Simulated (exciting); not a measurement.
# Core excitons at the Zr L₃ edge of ZrO2, part 3 of 3

Aim: the Zr L₃ absorption edge of ZrO2 with the electron–hole interaction treated explicitly, and what each term of the kernel does.

exciting sodium; X-ray absorption, core-level Bethe-Salpeter equation, exchange and statically screened direct term, Tamm-Dancoff, all-electron LAPW+lo PBEsol.

So far. Step 6 (Exchange alone): Maxima (height): 1.9 eV (0.68) and 16.9 eV (0.13). The spectrum is that of the independent-particle run within 1 %. Step 7 (A changed run): Wall time by task: writepmatxs 11 s, scrcoulint 1.9 min, exccoulint 18 s, bse 1.3 s.

**8. Shipped basis**

Changed against the first singlet run: added local orbitals (Ha) from 0.9 to none.

input.xml

```
<input>
  <title>ZrO2</title>
  <structure speciespath="." autormt="false" epslat="1.0e-5">
    <crystal>
      <basevect>9.7296328961 0.0000000000 0.0000000000</basevect>
      <basevect>0.0000000000 9.8309222163 0.0000000000</basevect>
      <basevect>-1.6020376284 0.0000000000 9.9308107854</basevect>
    </crystal>
    <species speciesfile="Zr.xml" rmt="2.183">
      <atom coord="0.2762000000 0.4603000000 0.7090000000"/>
      <atom coord="0.7238000000 0.9603000000 0.7910000000"/>
      <atom coord="0.7238000000 0.5397000000 0.2910000000"/>
      <atom coord="0.2762000000 0.0397000000 0.2090000000"/>
    </species>
    <species speciesfile="O.xml" rmt="1.583">
      <atom coord="0.0694000000 0.1685000000 0.8463000000"/>
      <atom coord="0.9306000000 0.6685000000 0.6537000000"/>
      <atom coord="0.9306000000 0.8315000000 0.1537000000"/>
      <atom coord="0.0694000000 0.3315000000 0.3463000000"/>
      <atom coord="0.4490000000 0.7441000000 0.9792000000"/>
      <atom coord="0.5510000000 0.2441000000 0.5208000000"/>
      <atom coord="0.5510000000 0.2559000000 0.0208000000"/>
      <atom coord="0.4490000000 0.7559000000 0.4792000000"/>
    </species>
  </structure>
  <groundstate do="skip" xctype="GGA_PBE_SOL" ngridk="3 3 3" rgkmax="6.5" gmaxvr="14" nempty="8" swidth="0.001" maxscl="100" epsengy="1e-5"/>
  <xs xstype="BSE" ngridk="3 2 2" ngridq="3 2 2" vkloff="0.097 0.273 0.493" rgkmax="6.5" nempty="71" gqmax="3" lmaxapwwf="5" lmaxemat="3" broad="0.02903" tevout="true">
    <energywindow intv="79.288 80.905" points="439"/>
    <screening screentype="full" nempty="103"/>
    <BSE xas="true" xasspecies="1" xasatom="1" xasedge="L3" bsetype="singlet" nstlxas="1 67"/>
    <qpointset>
      <qpoint>0 0 0</qpoint>
    </qpointset>
    <plan>
      <doonly task="xsgeneigvec"/>
      <doonly task="writepmatxs"/>
      <doonly task="scrgeneigvec"/>
      <doonly task="scrwritepmat"/>
      <doonly task="screen"/>
      <doonly task="scrcoulint"/>
    </plan>
  </xs>
</input>
```

input.xml for the exchange start (cutoff and plan only)

```
  gqmax="2"
  <plan>
    <doonly task="exccoulint"/>
  </plan>
```

Run with:

```sh
$ OMP_NUM_THREADS=1 mpirun -n 2 exciting
$ OMP_NUM_THREADS=1 mpirun -n 2 exciting
```

Numbers of over 12 decimals in the logs are rounded to 6 here.

Output:

```text
| EXCITING SODIUM started for task xsgeneigvec ( 301)                          =
One-shot GS runs for BSE calculations
One-shot GS runs for k+qmt/2 grids
Info(xsgeneigvec): Generating eigenvectors for Q-point      1
Info(xsgeneigvec): Generation of eigenvectors finished
| EXCITING SODIUM started for task writepmatxs ( 320)                          =
Info(writepmatxs): Momentum matrix elements finished
| EXCITING SODIUM started for task scrgeneigvec ( 401)                         =
One-shot GS runs for BSE calculations
One-shot GS runs for k+qmt/2 grids
Info(xsgeneigvec): Generating eigenvectors for Q-point      1
Using screening GS parameters.
Info(xsgeneigvec): Generation of eigenvectors finished
| EXCITING SODIUM started for task scrwritepmat ( 420)                         =
Info(writepmatxs): Momentum matrix elements finished
Info(scrwritepmat): Momentum matrix elements for screening finished
| EXCITING SODIUM started for task screen ( 430)                               =
Info(screenlauncher): Calculating screening for unshifted q-grid.
Info(screenlauncher): Number of q points:       8
Info(screenlauncher): lowest (partially)  unoccupied state:     49
Info(screenlauncher): highest (partially) occupied state  :     48
Info(screenlauncher): number of occupied states considered:   48
Info(screenlauncher): number of unoccupied states considered:  104
Info(screenlauncher): Starting loop over q-points
Info(screenlauncher): Screening for unshifted q-grid finished
Info(screenlauncher): Screening finished
| EXCITING SODIUM started for task scrcoulint ( 440)                           =
Info(scrcoulintlauncher): Setting up screened Coulomb interaction matrix W.
Info(scrcoulintlauncher): Using momentum transfer vectors from list :   1 to  1
Info(scrcoulintlauncher): Calculating screened Coulomb interaction matrix W
Info(scrcoulintlauncher): Momentum transfer list index: iqmt=  1
Info(scrcoulintlauncher): Momentum transfer: vqmtl=   0.000   0.000   0.000
Info(scrcoulintlauncher): Calculating RR block of W
Info(scrcoulint): Inspecting occupations...
Info(setranges_modxs): Number of non-reduced k-points:       12
Info(setranges_modxs): Number of states considered:      120
Info(setranges_modxs): Number of (partially) occupied states:       28
Info(setranges_modxs): Highest (partially) occupied states:       48
Info(setranges_modxs): Number of (partially) unoccupied states:       72
Info(setranges_modxs): Lowest (partially) unoccupied states:       49
Info(scrcoulint): Selecting transitions...
Info(select_transitions): Inspecting transitions in the  band interval:
  lowest occupied state:   7
  highest occupied state:  10
  lowest unoccupied state:  49
  highest unoccupied state: 115
  Opening gap with a scissor of:      0.000/H      0.000/eV
Info(select_transitions): Number of participating transitions:    3216
Info(scrcoulint): Size of file SCCLI will be about     0.083480 GB
Info(scrcoulint): Using q-grid
Info(scrcoulint): Number of reduced q-points:      8
Info(scrcoulint): Number of non-reduced q-points:     12
Info(scrcoulint): Calculating W(G1,G2,qr) fourier coefficients
Info(scrcoulint): Calculating W matrix elements
Info(scrcoulintlauncher): Screened coulomb interaction finished for iqmt=   1
| EXCITING SODIUM started for task exccoulint ( 441)                           =
Info(exccoulintlauncher): Setting up exchange interaction matrix V.
Info(exccoulintlauncher): Using momentum transfer vectors from list :   1 to  1
Info(exccoulintlauncher):Calculating exchange interaction matrix V
Info(exccoulintlauncher): Momentum transfer list index: iqmt=  1
Info(exccoulintlauncher): Momentum transfer: vqmtl=   0.000   0.000   0.000
Info(exccoulintlauncher): Calculating RR block of V
Info(exccoulint): Inspecting occupations...
Info(setranges_modxs): Number of non-reduced k-points:       12
Info(setranges_modxs): Number of states considered:      120
Info(setranges_modxs): Number of (partially) occupied states:       28
Info(setranges_modxs): Highest (partially) occupied states:       48
Info(setranges_modxs): Number of (partially) unoccupied states:       72
Info(setranges_modxs): Lowest (partially) unoccupied states:       49
Info(exccoulint): Selecting transitions...
Info(select_transitions): Inspecting transitions in the  band interval:
  lowest occupied state:   7
  highest occupied state:  10
  lowest unoccupied state:  49
  highest unoccupied state: 115
  Opening gap with a scissor of:      0.000/H      0.000/eV
Info(select_transitions): Number of participating transitions:    3216
Info(exccoulint): Size of file EXCLI will be about     0.083480 GB
```

The job ended after 16 min (2 MPI ranks of Arm Neoverse V1, shared host).

The run was cut off at its time limit.

**9. From independent particles to the full kernel**

```tsv
level	curve passes 0.15 (eV)	highest maximum (eV)	its height
IP	-0.7	1.9	0.68
RPA	-0.7	1.9	0.68
singlet	-5.2	-3.1	1.00
```

```tsv
E (eV)	IP	RPA	singlet
-9.0	0.01	0.01	0.03
-8.0	0.01	0.01	0.04
-7.0	0.01	0.01	0.06
-6.0	0.02	0.02	0.09
-5.0	0.02	0.02	0.18
-4.0	0.03	0.03	0.48
-3.0	0.04	0.04	1.00
-2.0	0.06	0.06	0.88
-1.0	0.12	0.12	0.92
0.0	0.29	0.29	0.52
1.0	0.58	0.58	0.28
2.0	0.68	0.68	0.17
3.0	0.64	0.64	0.12
4.0	0.60	0.60	0.09
5.0	0.53	0.53	0.07
6.0	0.37	0.37	0.06
7.0	0.21	0.21	0.06
8.0	0.14	0.14	0.06
9.0	0.11	0.11	0.07
10.0	0.11	0.11	0.07
11.0	0.10	0.10	0.07
12.0	0.11	0.11	0.07
13.0	0.11	0.11	0.08
14.0	0.11	0.11	0.09
15.0	0.12	0.12	0.08
16.0	0.12	0.12	0.08
17.0	0.13	0.13	0.07
18.0	0.12	0.12	0.07
19.0	0.11	0.11	0.06
20.0	0.11	0.11	0.06
21.0	0.10	0.10	0.06
22.0	0.10	0.10	0.06
```

**10. Outcome**

| Property | Result |
| --- | --- |
| absorber and edge | Zr L₃, atom 1 |
| surroundings | 2 O at 2.05 Å, 3 O at 2.15 Å, 1 O at 2.24 Å and 1 O at 2.27 Å (7-fold, site symmetry 1) |
| first bright state | -3.25 eV from the Kohn–Sham onset, on this mesh |
| highest maximum | -3.1 eV |
| cost of the BSE run | 28 min on 2 MPI ranks of Arm Neoverse V1, shared host; the last task ran on as many threads |

What this shows: Is a core exciton bound? Yes on this mesh: the first bright state (over 5 % of the brightest) lies at -3.25 eV from the Kohn–Sham onset. Exchange alone changes the independent-particle spectrum by 0.1 % r.m.s. With 12 k points the binding energies are rough, and fine structure above the first lines is partly noise of the mesh. Exchange and the short-range direct term aren't converged in the kernel cutoff. The zero comes from the shifted mesh, which comes near the band minimum without meeting it. The conduction states carry no spin here, so the exchange coupling to the spinor core hole is only partly held. This core level is treated alone, with no coupling to its spin–orbit partner. The Kohn–Sham onset, 2169 eV, is no photon energy (tabulated edge of the element: 2223 eV): the scale needs a rigid shift. Bands and screening come from semilocal DFT, whose small gap overscreens. Vibrations and energy-dependent lifetimes are left out. The structure is a published determination, not relaxed.

[Banner, clock and machine lines of the logs are left out without a mark of their own.]

[Logs are printed without paths, hosts, clocks, repeated set-up lines and the standing remarks that a program may print on its own settings, such as how far it seeks lower states.]

[Hosts, paths, dates, database ids (printed as entryN), source tags and the programs' standing remarks are cut or masked in the printed files.]
